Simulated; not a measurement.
# S_O (−1) in a 72-atom cell of ZnO (P6_3mc), part 2 of 2

One charge state (−1) of a substitutional impurity in ZnO (P6_3mc), run in a cell of 72 host atoms with 1 O taken out and 1 S put in.

Plane-wave PAW DFT, r2SCAN; relaxation and single points of a defect supercell at fixed charge in a uniform background.

So far: The structure; Relaxation, r2SCAN.

## 3. Single point on the relaxed structure

Level of this step: plane-wave PAW DFT, r2SCAN; single point of a charged defect supercell on the structure relaxed with r2SCAN; PAW set soft_1.

The relaxed structure is kept and the sampling changed to a 2×2×2 shifted mesh. This run also reports how far each state near the gap is spread, and the spin density at the nuclei.

The sampling is now a 2×2×2 shifted mesh.

Input file qm1_M1.point/input.yaml:

```yaml
crystal:
  checkpoint: "../qm1_M1.relax.run"
  host: checkpoint
total_charge: -1
basis:
  ecutwfc: 500
  xc_grid: 2
hamiltonian:
  xc: r2scan
  pseudopotentials: { kind: paw, paw: { folder: soft_1 } }
kpoints:
  mp_grid: { grid: [2, 2, 2], shift: [0.5, 0.5, 0.5] }
magnetization:
  spin_polarized: true
  initial_magnetization: 1
  spin_locking: { lock_magnetization: hard }
scf:
  occupations: { method: fermi_dirac, width: 0.01 }
  max_iter: 80
output:
  forces: true
  eigenvalues: true
  charged_corrections:
    epsilon: [5.3, 5.3, 5.34]
    static_epsilon: [10.07, 10.07, 10.93]
    defect_position: [0.555556, 0.444444, 0.439946]
  eigenstates: { localisation: true }
  populations: true
  efg: {}
  band_densities: [{ bands: [v1, v1] }, { bands: [c1, c1] }]
  write_density: true
  write_potential: true
  volumetric_format: npy
checkpoint:
  read: "../qm1_M1.relax.run"
  write: "../qm1_M1.point.run"
  compress: false
  write_wavefunctions: false
  write_every: 100000
```

Run with:

```console
> dft run input.yaml --threads 4 --pin off --max-ram 15073MiB --backend cpu --events-out ev --progress --plain --runs-dir out
```

Numbers of over 12 decimals in the logs are rounded to 6 here.

Output:

```text
[...]
crystal.checkpoint: the structure is that of <dir>, a `relax` run, at its step 4: its result, under r2scan at a charge of -1 e; 72 atoms read, 0 with a starting moment; crystal.structure_sha256 for this input is
[...]
Crystal: 72 atoms, lattice volume = 850.248 Å³
Basis set: ecut = 500 eV, 21561 PW (Γ), exchange–correlation on 144×144×160 points (8 copies of the dense FFT grid, shifted against one another)
Bands: 397, of which v1, the nominal top of the filled ones, is band 325 counted from 1 (324 counted from 0)
Symmetry: 1 space group operations
[...]
k-points: 4 of 8 (time reversal used)
[...]
Stability of the state it starts from, as read at its close in the collinear treatment: not read, because the mixer in use, unlike msr1, does not test its closes by its own steps (another_mixer); its run was given moments
Starting moments: Σ|m| = 1 μB on 72 of 72 sites; this step starts from the density that it was given
[...]
SCF iter   9: F=-140545.793289 eV  HF=-140545.793289 eV  |F-HF|=3.55e-9  |Δ(HF+E_count)|=   1.62e-8  Δρ=1.35e-6 (↑1.34e-6 ↓1.35e-6)  dr2=4.07e-8  dr2_τ=4.99e-10  dr2_m=6.27e-10  M=1.000 μB ∫|m|=1.028 μB  ethr=1.54e-11  ⟨swp⟩=7.0  Hψ=18216  notcnv=0
SCF 1 converged in 9 iterations: F = -140545.793289 eV  dr2 = 4.07e-8
[...]
this state was not tested for a lower state beside it, because the mixer in use, unlike msr1, does not test its closes by its own steps (another_mixer; see scf.mixing.algorithm and scf.lower_state_search)
SCF converged after 9 iterations
Magnetization: 1.0000 μB (325.0000 up, 324.0000 down)
Absolute magnetization: 1.0405 μB (∫|ρ↑−ρ↓|, with the PAW one-centre terms)
[...]
Per-site moments (μB) at R_I (Å): [(0.0021083, 0.810901), (0.00209121, 0.810490), (0.00869048, 0.802079), [... 69 left out ...]
Free energy (F): -140545.793289 eV
[...]
Internal energy: -140545.793289 eV  (E = F + TS)
E sigma→0 (E₀):  -140545.793289 eV
Fermi energy:    9.438490 (↑ 10.095471, ↓ 8.126306) eV
[...]
--- Forces (eV/Å), atoms counted from 1 ---
  atom   1  Zn    -0.01360708     0.00318590     0.00348972
  atom   2  Zn     0.00594969    -0.00233854     0.00654568
  atom   3  O     -0.00638480     0.00014800    -0.00091064
  [... 7 atoms left out ...]
  atom  11  O      0.00039205     0.00930873     0.00282640
  [... 18 atoms left out ...]
  atom  30  Zn     0.01203657    -0.01252545     0.01262005
  [... 2 atoms left out ...]
  atom  33  Zn    -0.00716923     0.00913964    -0.00870993
  [... 1 atom left out ...]
  atom  35  S     -0.01153335     0.00583915    -0.00595116
  [... 1 atom left out ...]
  atom  37  Zn    -0.01141115     0.00783378     0.01152142
  atom  38  Zn     0.00681951    -0.00027419     0.02136821
  [... 4 atoms left out ...]
  atom  43  O     -0.00726953    -0.00420901     0.00068798
  [... 18 atoms left out ...]
  atom  62  Zn     0.01632198     0.00030236     0.00716383
  [... 4 atoms left out ...]
  atom  67  O     -0.00736379     0.00665762     0.00693974
  [... 5 atoms left out ...]
  max |Σ_I F_I| component: 3.14e-3 eV/Å
--- PAW observables at the nuclei: V_zz in 10²¹ V/m², potentials from the cell's mean, atoms counted from 1 ---
  [... 4 lines on atoms farther from the defect left out ...]
  atom   3  O  V_zz =    -1.954195   η = 0.7631   by run symmetry: allowed
            electrostatic potential = -624.141974 V   contact ρ = 2155.528883 e/Å³   contact ρ_s (e/Å³): all electrons +0.400672, valence +0.395833
  [... 14 lines on atoms farther from the defect left out ...]
  atom  11  O  V_zz =    -1.869020   η = 0.7770   by run symmetry: allowed
[...]
atom  30  Zn V_zz =    +2.323763   η = 0.2964   by run symmetry: allowed
[...]
atom  33  Zn V_zz =    +3.251940   η = 0.0394   by run symmetry: allowed
[...]
atom  35  S  V_zz =    +0.801497   η = 0.2970   by run symmetry: allowed
[...]
atom  37  Zn V_zz =    +1.688062   η = 0.0569   by run symmetry: allowed
[...]
atom  38  Zn V_zz =    +2.427314   η = 0.3246   by run symmetry: allowed
[...]
atom  43  O  V_zz =    -1.861634   η = 0.7675   by run symmetry: allowed
[...]
atom  62  Zn V_zz =    +2.343362   η = 0.2728   by run symmetry: allowed
[...]
atom  67  O  V_zz =    -1.953287   η = 0.7621   by run symmetry: allowed
[...]
F Makov-Payne    = n/a  (the rows are of the electrons' constant alone; dft place-levels tells what screens the charge)
[...]
--- Band table (eV; the first three rows and the last of 8) ---
[...]
[... further k-points left out ...]
--- Löwdin populations: 72 sites ---
  site symbol       q [e]    m [muB]
     0     Zn     10.5325     0.0155
     1     Zn     10.5356     0.0175
     2      O      7.3249     0.0097
  [... 7 atoms left out ...]
    10      O      7.3251     0.0103
  [... 18 atoms left out ...]
    29     Zn     10.5646     0.0110
  [... 2 atoms left out ...]
    32     Zn     10.5611     0.0104
  [... 1 atom left out ...]
    34      S      7.1781     0.0162
  [... 1 atom left out ...]
    36     Zn     10.5361     0.0167
    37     Zn     10.5648     0.0112
  [... 4 atoms left out ...]
    42      O      7.3251     0.0103
  [... 18 atoms left out ...]
    61     Zn     10.5645     0.0110
  [... 4 atoms left out ...]
    66      O      7.3248     0.0097
  [... 5 atoms left out ...]
  spilling = 0.009352 (of n_electrons = 649.000000)
--- Band densities, each state counted as filled ---
  window                                       electrons  max residual (eV)  cut levels
  bands: [v1, v1]                    1.000000 + 1.000000             1.3e-4           0
  bands: [c1, c1]                    1.000000 + 1.000000             1.2e-4           0
```

The job ended after 7 min (4 threads of Arm Neoverse V2, shared host; peak memory 8.3 GiB; 26 min of CPU time).

Under r2SCAN at a 2×2×2 shifted mesh the largest force component on this structure is 0.02 eV/Å.

From eigenstates.tsv, first k-point; energies on the run's zero. The participation number counts the atoms that a state is spread over, of 72; bands count from 0.

```
spin  band  energy (eV)  occupation  participation  largest share on  share
down   318        6.633        1.00           53.2               O63   0.04
down   319        6.702        1.00           55.9               S35   0.04
down   320        6.744        1.00           39.1               S35   0.10
down   321        6.761        1.00           38.2               S35   0.10
down   322        6.879        1.00           32.1               S35   0.12
down   323        6.969        1.00           27.4               S35   0.13
down   324        9.757        0.00           70.8               O24   0.02
down   325       10.594        0.00           59.6               O48   0.03
down   326       10.679        0.00           58.3               O39   0.03
down   327       10.925        0.00           68.4               O20   0.02
down   328       11.499        0.00           58.1               O52   0.03
  up   319        6.685        1.00           56.0               S35   0.04
  up   320        6.727        1.00           38.8               S35   0.10
  up   321        6.744        1.00           38.4               S35   0.10
  up   322        6.862        1.00           31.9               S35   0.12
  up   323        6.953        1.00           27.3               S35   0.13
  up   324        9.713        1.00           70.8               O24   0.02
  up   325       10.550        0.00           59.6               O48   0.03
  up   326       10.638        0.00           58.3               O39   0.03
  up   327       10.883        0.00           68.3               O20   0.02
  up   328       11.457        0.00           58.1               O52   0.03
  up   329       11.580        0.00           58.8               O39   0.03
```

Löwdin populations of the atoms near the centre, and their excess over far atoms of the same element, which can also hold differences between inequivalent host sites (the log counts sites from 0):

```
atom  distance from the centre (Å)  electrons  excess
 S35                          0.03      7.178       -
Zn38                          2.21     10.565   0.029
Zn30                          2.22     10.565   0.029
Zn62                          2.23     10.565   0.029
Zn33                          2.28     10.561   0.025
Zn37                          3.19     10.536   0.000
 O11                          3.28      7.325  -0.001
  O3                          3.28      7.325  -0.001
```

The atoms' spheres hold 0.43 of the 1 μB, none over 0.02 μB.

Contact couplings A = (2/3) μ0 ge μB gN μN ρs / (2S h), for each element's most abundant magnetic isotope:

```
atom  isotope  distance from the centre (Å)  contact spin density (e/Å³)  A (MHz)
 O24      17O                          5.59                        0.539    -48.4
 O16      17O                          5.59                        0.522    -46.9
 O48      17O                          5.59                        0.521    -46.8
 O19      17O                          5.60                        0.515    -46.3
 O23      17O                          7.63                        0.502    -45.1
  O8      17O                          4.55                        0.501    -45.0
 O72      17O                          4.55                        0.501    -45.0
 O55      17O                          7.65                        0.492    -44.2
 O56      17O                          4.56                        0.487    -43.7
 O39      17O                          5.19                        0.479    -43.1
```

Spin density in the ac plane at fractional y = 0.444, through the centre, with atoms of Zn and O and S within 0.45 Å of it.

Ten even steps from '_' (-0.20 × 1e-2 e/Å³) to '@' (2.16 × 1e-2 e/Å³), each cell a mean:
```
......__..++**::........__..==**::............==**--..
__....__..##%%--........__::##@@==........__..++@@++..
......__..::::..__......__..::--..__........__..::..__
..........____..............____..............______..
..........____................__................__....
..........______............______............______..
..____....______..______....______....____....______..
______............______............______............
..____..............____............______............
................................____..................
........................______________................
........__....____....____..........__......__......__
__....__..****::________..::::::::....______..--**==..
__..____::####::________..::....::....______..==%%++..
__....__....::..________....::::....__________..::..__
..........____........____........______........__....
............__............__________............__....
..........______............______............______..
______....______....____....______....____....______..
______............______............________..........
..____............______..............____............
......................................................
............__..................................__....
........__....__..........__....__..........__....____
```
Columns run along a (9.7 Å), rows up along c (10.4 Å). Atoms in or near the plane, at fractional coordinates: Zn at (0.22, 0.25), O at (0.22, 0.44), Zn at (0.22, 0.75), O at (0.22, 0.94), Zn at (0.56, 0.22), S at (0.56, 0.44), Zn at (0.56, 0.75), O at (0.56, 0.94), Zn at (0.89, 0.25), O at (0.89, 0.44), Zn at (0.89, 0.75), O at (0.89, 0.94).

Electrostatic potential energy in the ac plane at fractional y = 0.444, through the centre, with atoms of Zn and O and S within 0.45 Å of it. With pseudopotentials it is smooth inside the atoms' cores, unlike the true potential.

Ten even steps from '0' (-52 eV) to '9' (12 eV), each cell a mean:
```
988973359988974359988974358
999973248999973248999973248
999996689999996579999996579
999998789999998899999998789
999962248999974358999963247
999830016999840016999840005
999841027999840026999951026
999986579999975468999986578
999999999999999999999999999
999999999999999999999999999
999999999999999999999999999
988998899999986679999998899
988974369999853337999984358
999963259999843436999973248
999996589999974358999996579
999998889999998889999998889
999963247999987679999963248
999840015999952137999830016
999851026999830016999841026
999986569999952137999986579
999999999999987789999999999
999999999999999999999999999
999999999999999999999999999
988998899988999899988998899
```
Columns run along a (9.7 Å; values clipped at the 3rd and 97th percentile), rows up along c (10.4 Å). Atoms in or near the plane, at fractional coordinates: Zn at (0.22, 0.25), O at (0.22, 0.44), Zn at (0.22, 0.75), O at (0.22, 0.94), Zn at (0.56, 0.22), S at (0.56, 0.44), Zn at (0.56, 0.75), O at (0.56, 0.94), Zn at (0.89, 0.25), O at (0.89, 0.44), Zn at (0.89, 0.75), O at (0.89, 0.94).

Valence density in the ac plane at fractional y = 0.444, through the centre, with atoms of Zn and O and S within 0.45 Å of it. It is the smooth field of the valence electrons, not physical close to the nuclei.

Ten steps, logarithmic in the rise over the least value, from '_' (0 e/Å³) to '@' (32 e/Å³), each cell a mean:
```
........--++**==::........--++**==::........--++**++::
..____..--****++::..____..--****++::..____..--++**++::
________::====--..________::====--..________::--==--..
________..::::..__________..::::..__________..::::..__
________::==++--..________..--==--..________::==++==..
..____..==%%@@**::..____..==%%@@**::..____..--%%@@##::
........--##%%++::........--##%%++::........::**%%++::
..........::::..............----::............::::::..
______________________________________________________
______________________________________________________
____________________________......____________________
..........::--::..______..::::::::....______..::--::..
........--++++==::..__..::::::::--::..____..--++**++::
..____..==****++::______::--::..::::..____..--++**++--
______..::====--..______..::----::::..______::--==--..
________..::::..__________..::::::..________..::::..__
________::==++--..________..::::..__________::==++--..
______..--%%@@##::______..::**##==..______..==%%@@**::
........--##%%++::........==%%@@**::........--##%%++::
..........::::::..........::++**==............::::::..
____________________________......____________________
______________________________________________________
______________________________________________________
..........::--::........__..::::::..__........::--::..
```
Columns run along a (9.7 Å), rows up along c (10.4 Å). Atoms in or near the plane, at fractional coordinates: Zn at (0.22, 0.25), O at (0.22, 0.44), Zn at (0.22, 0.75), O at (0.22, 0.94), Zn at (0.56, 0.22), S at (0.56, 0.44), Zn at (0.56, 0.75), O at (0.56, 0.94), Zn at (0.89, 0.25), O at (0.89, 0.44), Zn at (0.89, 0.75), O at (0.89, 0.94).

From the caveats of place-levels on the r2SCAN run of this state at a 2×2×2 shifted mesh, each cut to its opening words:

- charge −1 (1 μB): it parts from the run at its places by a charge that spreads by about 3.2 Å along one vector (1.5 Å or more is wide), by its potential at epsilon [5.3, 5.3, [...]
- charge −1 (1 μB): a band-filling correction moves a carrier to the host's band edge, which changes its energy by -1.244 eV
- charge −1 (1 μB): its displacements don't fall off away from the defect: farther atoms stand 0.024 Å off the host's places
- charge −1 (1 μB): its moments are held at its close (magnetization.spin_locking), by a field of 0.275 eV a Bohr magneton, and its energy and levels are of the state that this [...]
- charge −1 (1 μB): flagged: stability check not made

## 4. Summary of results

```
charge                                                                 : −1
total moment                                                           : 1.00 μB, locked in the input
energy gained in the first finished relaxation of this state as set up : 3.29 eV, from the randomly displaced start
largest displacement from the ideal sites                              : 0.30 Å
neighbours of S35                                                      : Zn 2.23, Zn 2.23, Zn 2.23, Zn 2.25, Zn 3.22, O 3.28, O 3.28, O 3.28, O 3.28, O 3.29, O 3.29, O 3.29, O 3.29, O 3.29 Å
move of S35 off its site                                               : 0.03 Å
states at the filling edge                                             : highest filled above lowest empty
```

At charge −1 the cell relaxes by 3.29 eV from its start (a figure that depends in part on that start) in its first finished relaxation; after the last one (r2SCAN) atoms stand up to 0.30 Å from the ideal sites. place-levels (r2SCAN) holds charge −1 at 1 μB, and puts (0/−1) at 1.26 eV (with band filling) above the valence top, with a gap of 1.23 eV. The energy fell by 3.288 eV from the randomly displaced start; against the sites as typed, Zn33 ends farthest off, by 0.30 Å, once the mean shift is taken out. Against a neutral run at the same places, place-levels reads the difference in charge as wide (3.24 Å where it is widest against the cell, wide from 1.46 Å); the carrier so read can be that of either run. Under r2SCAN at a 2×2×2 shifted mesh, the highest filled level lies above the lowest empty one, over k-points or spin channels, under a smearing of 0.01 eV. Under r2SCAN at a 2×2×2 shifted mesh, the place-levels run that reads this state adds a band-filling term of -1.24 eV, which it does where it finds carriers beyond a band edge of the host. Under r2SCAN the spin or a carrier reads as spread out; as far as it is, those hyperfine couplings shrink as the cell grows and aren't those of a centre alone. What this leaves open: r2SCAN makes the gap too small and tends to spread out bound carriers.

[Logs are printed without paths, hosts, clocks, repeated set-up lines and the standing remarks that a program may print on its own settings, such as how far it seeks lower states.]

[Hosts, paths, dates, database ids (printed as entryN), source tags and the programs' standing remarks are cut or masked in the printed files.]

[A defect's name tells the site on which it was built; relaxed atoms can leave that site.]

[For some hosts the program warned that the k-mesh of the response run may be too coarse for force constants and the static dielectric constant; such warnings are not shown here.]
